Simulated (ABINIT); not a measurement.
# ZrSe2 (P-3m1): zone-centre phonons, part 2 of 3

Which modes does ZrSe2 (P-3m1) have at the zone centre?

ABINIT 10.8.3; DFT LDA, scalar-relativistic, plane waves, JTH PAW pseudopotentials.

So far. Step 3 (Relaxation): The volume changes by -9.1 % in this run and stands -9.1 % from the first cell. The relaxed cell has a = 3.695, c = 5.948 Å (conventional setting).

The database entry behind the starting cell differs from later determinations by our own check (c about 0.8 % long), so it need not match the best structure at ambient conditions.

### 5. Zone-centre response

At q = 0 one unit cell holds all displacements. The response is solved for single atoms along the cell's directions, and symmetry skips those that follow from others. The crystal is treated as a metal, which screens a static field, so no field response is asked.

Contents of dfpt_gamma.abi:

```

# common to the responses
getwfk_filepath "gso_WFK"
kptopt 2
nqpt 1
qpt 0.0 0.0 0.0
asr 0
chneut 0

# displacements
rfphon 1
rfatpol 1 3
rfdir 1 1 1
tolvrs 1.0d-10
prtwf 0

# basis, mesh and filling
ecut 18.0
pawecutdg 36.0
ngkpt 9 9 4
nshiftk 1
shiftk 0.0 0.0 0.0
istwfk *1
occopt 7
tsmear 0.001
nband 19
nstep 100
diemac 9.0
prtebands 0
prtgsr 0

# cell and atoms
acell 6.98267746 6.98267746 11.23932791
rprim 
    1.0 0.0 0.0
    -0.5 0.8660254038 0.0
    0.0 0.0 1.0
ntypat 2
znucl 40 34
natom 3
typat 1 2 2
xred 
    0.0 0.0 0.0
    1/3 2/3 0.2660415872
    2/3 1/3 0.7339584128
pp_dirpath "./pseudo"
pseudos "Zr.xml, Se.xml"
```

Started as:

```sh
> OMP_NUM_THREADS=1 mpirun -n 4 abinit dfpt_gamma.abi > dfpt_gamma.log
```

Numbers of over 12 decimals in the logs are rounded to 6 here.

dfpt_gamma.abo, the main output file:

```text
[banners, grids, parts of the stress and lines that vanish by symmetry left out]
- input  file    -> dfpt_gamma.abi
- output file    -> dfpt_gamma.abo
- root for input  files -> dfpt_gammai
- root for output files -> dfpt_gammao

-   ./pseudo/Zr.xml
-   ./pseudo/Se.xml
 Symmetries : space group P-3 m 1 (#164); Bravais hP (primitive hexag.)
================================================================================
 Values of the parameters that define the memory need of the present run (RF).
     intxc =       0      iscf =       7    lmnmax =      18     lnmax =       6
     mgfft =      45  mpssoang =       3    mqgrid =    3001     natom =       3
  nloc_mem =       2    nspden =       1   nspinor =       1    nsppol =       1
      nsym =      12    n1xccc =       1    ntypat =       2    occopt =       7
   xclevel =       1
-    mband =          19        mffmem =           1         mkmem =          41
-   mkqmem =          41        mk1mem =          41           mpw =        1762
      nfft =       40500          nkpt =         163
- my_mband =          19
Pmy_natom=         1
================================================================================
[...]
--------------------------------------------------------------------------------
------------- Echo of variables that govern the present computation ------------
--------------------------------------------------------------------------------
-
- outvars: echo of selected default values
-   iomode0 =  0 , fftalg0 =312 , wfoptalg0 = 10
-
- outvars: echo of global parameters not present in the input file
-  max_nthreads =    1
-
 -outvars: echo values of preprocessed input variables
 [... echo left out ...]
[...]
chkinp: Checking input parameters for consistency.

[...]
== DATASET  1 ==================================================================
-   mpi_nproc: 4, omp_nthreads: 1 (-1 if OMP is not activated)

--- !DatasetInfo
iteration_state: {dtset: 1, }
dimensions: {natom: 3, nkpt: 163, mband: 19, nsppol: 1, nspinor: 1, nspden: 1, mpw: 1762, }
cutoff_energies: {ecut:  18.0, pawecutdg:  36.0, }
electrons: {nelect:   2.40000000E+01, charge:   0.00000000E+00, occopt:   7.00000000E+00, tsmear:   1.00000000E-03, }
meta: {optdriver: 1, rfphon: 1, }
...

 mkfilename: getwfk from: gso_WFK

 Real(R)+Recip(G) space primitive vectors, cartesian coordinates (Bohr,Bohr^-1):
 R(1)=  6.9826775  0.0000000  0.0000000  G(1)=  0.1432115  0.0826832  0.0000000
 R(2)= -3.4913387  6.0471761  0.0000000  G(2)=  0.0000000  0.1653664  0.0000000
 R(3)=  0.0000000  0.0000000 11.2393279  G(3)=  0.0000000  0.0000000  0.0889733
 Unit cell volume ucvol=  4.7458602E+02 bohr^3
 Angles (23,13,12)=  9.00000000E+01  9.00000000E+01  1.20000000E+02 degrees
 setup1 : take into account q-point for computing boxcut.

 Coarse grid specifications (used for wave-functions):

 getcut: wavevector=  0.0000  0.0000  0.0000  ngfft=  30  30  45
         ecut(hartree)=     18.000   => boxcut(ratio)=   2.04980

 Fine grid specifications (used for densities):

 getcut: wavevector=  0.0000  0.0000  0.0000  ngfft=  40  40  64
         ecut(hartree)=     36.000   => boxcut(ratio)=   2.10826

--- Pseudopotential description ------------------------------------------------
- pspini: atom type   1  psp file is ./pseudo/Zr.xml

- pspini: atom type   2  psp file is ./pseudo/Se.xml

   1.84630739E+03                                ecore*ucvol(ha*bohr**3)
[...]
==>  initialize data related to q vector <==

 The list of irreducible perturbations for this q vector is:
    1)    idir= 1    ipert=   1
    2)    idir= 3    ipert=   1
    3)    idir= 1    ipert=   2
    4)    idir= 3    ipert=   2

[...]
The perturbation idir=   2  ipert=   1 is
 symmetric of a previously calculated perturbation.
 So, its SCF calculation is not needed.

 The perturbation idir=   2  ipert=   2 is
 symmetric of a previously calculated perturbation.
 So, its SCF calculation is not needed.

 The perturbation idir=   1  ipert=   3 is
 symmetric of a previously calculated perturbation.
 So, its SCF calculation is not needed.

 The perturbation idir=   2  ipert=   3 is
 symmetric of a previously calculated perturbation.
 So, its SCF calculation is not needed.

 The perturbation idir=   3  ipert=   3 is
 symmetric of a previously calculated perturbation.
 So, its SCF calculation is not needed.

[...]
Perturbation wavevector (in red.coord.)   0.000000  0.000000  0.000000
 Perturbation : displacement of atom   1   along direction   1
 Found     2 symmetries that leave the perturbation invariant.

[...]
dfpt_looppert : total number of electrons, from k and k+q
  fully or partially occupied states are    2.400000E+01 and    2.400000E+01.
 Initialisation of the first-order wave-functions :
  ireadwf=   0

--- !BeginCycle
iteration_state: {dtset: 1, }
solver: {iscf: 7, nstep: 100, nline: 4, wfoptalg: 10, }
tolerances: {tolvrs: 1.00E-10, }
...

     iter   2DEtotal(Ha)        deltaE(Ha) residm    vres2
-ETOT  1   853.73226274916     -8.124E+02 3.939E+00 2.582E+06
 ETOT  2   7.495521     -8.462E+02 8.454E-01 2.471E+04
 ETOT  3   1.986766     -5.509E+00 2.127E-02 3.085E+03
[...]
At SCF step   13       vres2   =  4.36E-11 < tolvrs=  1.00E-10 =>converged.
[...]
Mean square residual over all n,k,spin=   10.423E-17; max=  12.314E-16

 Fourteen components of 2nd-order total energy (hartree) are
 1,2,3: 0th-order hamiltonian combined with 1st-order wavefunctions
     kin0=   3.72796833E+02 eigvalue=   1.72604049E+02  local=  -2.56892827E+02
 4,5,6: 1st-order hamiltonian combined with 1st and 0th-order wfs
 loc psp =  -2.58535506E+03  Hartree=   5.72160048E+02     xc=  -8.73601369E+01
 note that "loc psp" includes a xc core correction that could be resolved
 7,8,9: eventually, occupation + non-local contributions
    edocc=   3.65760532E+02     enl0=   9.84051908E+01   enl1=  -3.16916392E+02
 10: eventually, PAW "on-site" Hxc contribution: epaw1=   3.76615577E-03
 1-10 gives the relaxation energy (to be shifted if some occ is /=2.0)
   erelax=  -1.66479400E+03
 11,12,13 Non-relaxation  contributions : frozen-wavefunctions and Ewald
 fr.local=   1.30760406E+03 fr.nonlo=   2.89241450E+02  Ewald=   5.51132444E+01
 14,15 Frozen wf xc core corrections (1) and (2)
 frxc 1  =  -1.11858430E+01  frxc 2 =   2.53672019E+01
 16 Contribution from 1st-order change of wavefunctions overlap
 eovl1 =  -2.13658224E+02
 Resulting in :
 2DEtotal=    0.1346111027E+01 Ha. Also 2DEtotal=    0.366295470906E+02 eV
    (2DErelax=   -1.6647940029E+03 Ha. 2DEnonrelax=    1.6661401139E+03 Ha)
    (  non-var. 2DEtotal :    1.3461611228E+00 Ha)

[...]
Perturbation wavevector (in red.coord.)   0.000000  0.000000  0.000000
 Perturbation : displacement of atom   1   along direction   3
 Found     6 symmetries that leave the perturbation invariant.

[...]
dfpt_looppert : total number of electrons, from k and k+q
  fully or partially occupied states are    2.400000E+01 and    2.400000E+01.
 Initialisation of the first-order wave-functions :
  ireadwf=   0

--- !BeginCycle
iteration_state: {dtset: 1, }
solver: {iscf: 7, nstep: 100, nline: 4, wfoptalg: 10, }
tolerances: {tolvrs: 1.00E-10, }
...

     iter   2DEtotal(Ha)        deltaE(Ha) residm    vres2
-ETOT  1   6588.2068479449      1.769E+03 1.268E+01 5.809E+07
[...]
At SCF step   15       vres2   =  7.00E-11 < tolvrs=  1.00E-10 =>converged.
[...]
Mean square residual over all n,k,spin=   39.695E-18; max=  34.453E-17

 Fourteen components of 2nd-order total energy (hartree) are
 1,2,3: 0th-order hamiltonian combined with 1st-order wavefunctions
     kin0=   9.83727118E+02 eigvalue=   4.37403521E+02  local=  -6.70210360E+02
 4,5,6: 1st-order hamiltonian combined with 1st and 0th-order wfs
 loc psp =  -7.41380565E+03  Hartree=   1.82398162E+03     xc=  -2.29148464E+02
 note that "loc psp" includes a xc core correction that could be resolved
 7,8,9: eventually, occupation + non-local contributions
    edocc=   9.94050774E+02     enl0=   2.54394862E+02   enl1=  -9.81835359E+02
 10: eventually, PAW "on-site" Hxc contribution: epaw1=   2.72165801E-02
 1-10 gives the relaxation energy (to be shifted if some occ is /=2.0)
   erelax=  -4.80141472E+03
 11,12,13 Non-relaxation  contributions : frozen-wavefunctions and Ewald
 fr.local=   3.73443063E+03 fr.nonlo=   8.51786664E+02  Ewald=   1.96080602E+02
 14,15 Frozen wf xc core corrections (1) and (2)
 frxc 1  =  -2.89739929E+01  frxc 2 =   6.56709585E+01
 16 Contribution from 1st-order change of wavefunctions overlap
 eovl1 =  -6.03594186E+02
 Resulting in :
 2DEtotal=    0.1758014039E+02 Ha. Also 2DEtotal=    0.478379990536E+03 eV
    (2DErelax=   -4.8014147177E+03 Ha. 2DEnonrelax=    4.8189948581E+03 Ha)
    (  non-var. 2DEtotal :    1.7580167942E+01 Ha)

[...]
Perturbation wavevector (in red.coord.)   0.000000  0.000000  0.000000
 Perturbation : displacement of atom   2   along direction   1
 The set of symmetries contains only one element for this perturbation.

[...]
dfpt_looppert : total number of electrons, from k and k+q
  fully or partially occupied states are    2.400000E+01 and    2.400000E+01.
 Initialisation of the first-order wave-functions :
  ireadwf=   0

--- !BeginCycle
iteration_state: {dtset: 1, }
solver: {iscf: 7, nstep: 100, nline: 4, wfoptalg: 10, }
tolerances: {tolvrs: 1.00E-10, }
...

     iter   2DEtotal(Ha)        deltaE(Ha) residm    vres2
-ETOT  1   54.464912956807     -9.224E+01 4.856E-01 1.919E+05
[...]
At SCF step   13       vres2   =  2.40E-11 < tolvrs=  1.00E-10 =>converged.
[...]
Mean square residual over all n,k,spin=   10.182E-18; max=  21.882E-17

 Fourteen components of 2nd-order total energy (hartree) are
 1,2,3: 0th-order hamiltonian combined with 1st-order wavefunctions
     kin0=   1.18400435E+02 eigvalue=  -2.39637036E+00  local=  -5.18435139E+01
 4,5,6: 1st-order hamiltonian combined with 1st and 0th-order wfs
 loc psp =  -2.39633939E+02  Hartree=   5.60613830E+01     xc=  -1.97701832E+01
 note that "loc psp" includes a xc core correction that could be resolved
 7,8,9: eventually, occupation + non-local contributions
    edocc=   1.60714265E+01     enl0=   1.91079936E-01   enl1=  -2.19419810E+01
 10: eventually, PAW "on-site" Hxc contribution: epaw1=   5.18849963E-04
 1-10 gives the relaxation energy (to be shifted if some occ is /=2.0)
   erelax=  -1.44861144E+02
 11,12,13 Non-relaxation  contributions : frozen-wavefunctions and Ewald
 fr.local=   6.69780178E+01 fr.nonlo=   4.01836074E+01  Ewald=   2.99753003E+01
 14,15 Frozen wf xc core corrections (1) and (2)
 frxc 1  =  -1.21650912E+02  frxc 2 =   1.31219602E+02
 16 Contribution from 1st-order change of wavefunctions overlap
 eovl1 =  -1.40731943E+01
 Resulting in :
 2DEtotal=    0.1844472080E+01 Ha. Also 2DEtotal=    0.501906421764E+02 eV
    (2DErelax=   -1.4486114360E+02 Ha. 2DEnonrelax=    1.4670561568E+02 Ha)
    (  non-var. 2DEtotal :    1.8444615696E+00 Ha)

[...]
Perturbation wavevector (in red.coord.)   0.000000  0.000000  0.000000
 Perturbation : displacement of atom   2   along direction   3
 Found     6 symmetries that leave the perturbation invariant.

--------------------------------------------------------------------------------

--------------------------------------------------------------------------------

 dfpt_looppert : total number of electrons, from k and k+q
  fully or partially occupied states are    2.400000E+01 and    2.400000E+01.
 Initialisation of the first-order wave-functions :
  ireadwf=   0

--- !BeginCycle
iteration_state: {dtset: 1, }
solver: {iscf: 7, nstep: 100, nline: 4, wfoptalg: 10, }
tolerances: {tolvrs: 1.00E-10, }
...

     iter   2DEtotal(Ha)        deltaE(Ha) residm    vres2
-ETOT  1   2495.3448453155      1.994E+03 1.891E+00 2.261E+07
[...]
ETOT 15   11.393278063984     -5.417E-11 1.976E-15 6.541E-10
 ETOT 16   11.393278064051      6.770E-11 1.394E-16 1.965E-11

 At SCF step   16       vres2   =  1.96E-11 < tolvrs=  1.00E-10 =>converged.
[...]
Mean square residual over all n,k,spin=   98.263E-19; max=  13.941E-17

 Fourteen components of 2nd-order total energy (hartree) are
 1,2,3: 0th-order hamiltonian combined with 1st-order wavefunctions
     kin0=   3.17245807E+02 eigvalue=  -7.06153575E+00  local=  -1.40849699E+02
 4,5,6: 1st-order hamiltonian combined with 1st and 0th-order wfs
 loc psp =  -8.38690753E+02  Hartree=   2.38484738E+02     xc=  -5.14068680E+01
 note that "loc psp" includes a xc core correction that could be resolved
 7,8,9: eventually, occupation + non-local contributions
    edocc=   3.63981340E+01     enl0=   1.90269961E+00   enl1=  -4.60617767E+01
 10: eventually, PAW "on-site" Hxc contribution: epaw1=   1.45981143E-02
 1-10 gives the relaxation energy (to be shifted if some occ is /=2.0)
   erelax=  -4.90024654E+02
 11,12,13 Non-relaxation  contributions : frozen-wavefunctions and Ewald
 fr.local=   1.46694765E+02 fr.nonlo=   1.23714881E+02  Ewald=   2.05921910E+02
 14,15 Frozen wf xc core corrections (1) and (2)
 frxc 1  =  -3.15397536E+02  frxc 2 =   3.40483911E+02
 16 Contribution from 1st-order change of wavefunctions overlap
 eovl1 =  -4.76484458E+01
 Resulting in :
 2DEtotal=    0.1139327806E+02 Ha. Also 2DEtotal=    0.310026890009E+03 eV
    (2DErelax=   -4.9002465419E+02 Ha. 2DEnonrelax=    5.0141793225E+02 Ha)
    (  non-var. 2DEtotal :    1.1393221752E+01 Ha)

[...]
---- first-order wavefunction calculations are completed ----

 ==> Compute Derivative Database <==

 [... matrices left out ...]
  Phonon wavevector (reduced coordinates) :  0.00000  0.00000  0.00000
 Phonon energies in Hartree :
   8.531959E-07  6.485425E-06  6.485425E-06  5.118029E-04  5.118029E-04
   6.555029E-04  6.555029E-04  8.774271E-04  1.149019E-03
 Phonon frequencies in cm-1    :
-  1.872549E-01  1.423386E+00  1.423386E+00  1.123277E+02  1.123277E+02
-  1.438663E+02  1.438663E+02  1.925730E+02  2.521805E+02

== END DATASET(S) ==============================================================
================================================================================

 -outvars: echo values of variables after computation
            acell      6.9826774600E+00  6.9826774600E+00  1.1239327910E+01 Bohr
           etotal      1.1393278064E+01
            fcart      0.0000000000E+00  0.0000000000E+00  0.0000000000E+00
           strten      0.0000000000E+00  0.0000000000E+00  0.0000000000E+00
================================================================================
```

Run time: 4.6 min. Hardware: 4 MPI ranks of Arm Neoverse N1, shared host; 19 min of CPU time.

This step gave:

* largest acoustic frequency at the zone centre before the sum rule: 1.42 cm⁻¹
* highest optical zone-centre mode (no LO-TO term): 252.2 cm⁻¹
* lowest optical zone-centre mode: 112.3 cm⁻¹

The acoustic modes at Γ come out as far as 1.4 cm⁻¹ from zero, where they should vanish, a small numerical error.

(Continued in part 3 of 3.)

[Host names and launcher messages were left out of these logs when they were recorded.]

[Logs are printed without paths, hosts, clocks, repeated set-up lines and the standing remarks that a program may print on its own settings, such as how far it seeks lower states.]

[Hosts, paths, dates, database ids (printed as entryN), source tags and the programs' standing remarks are cut or masked in the printed files.]
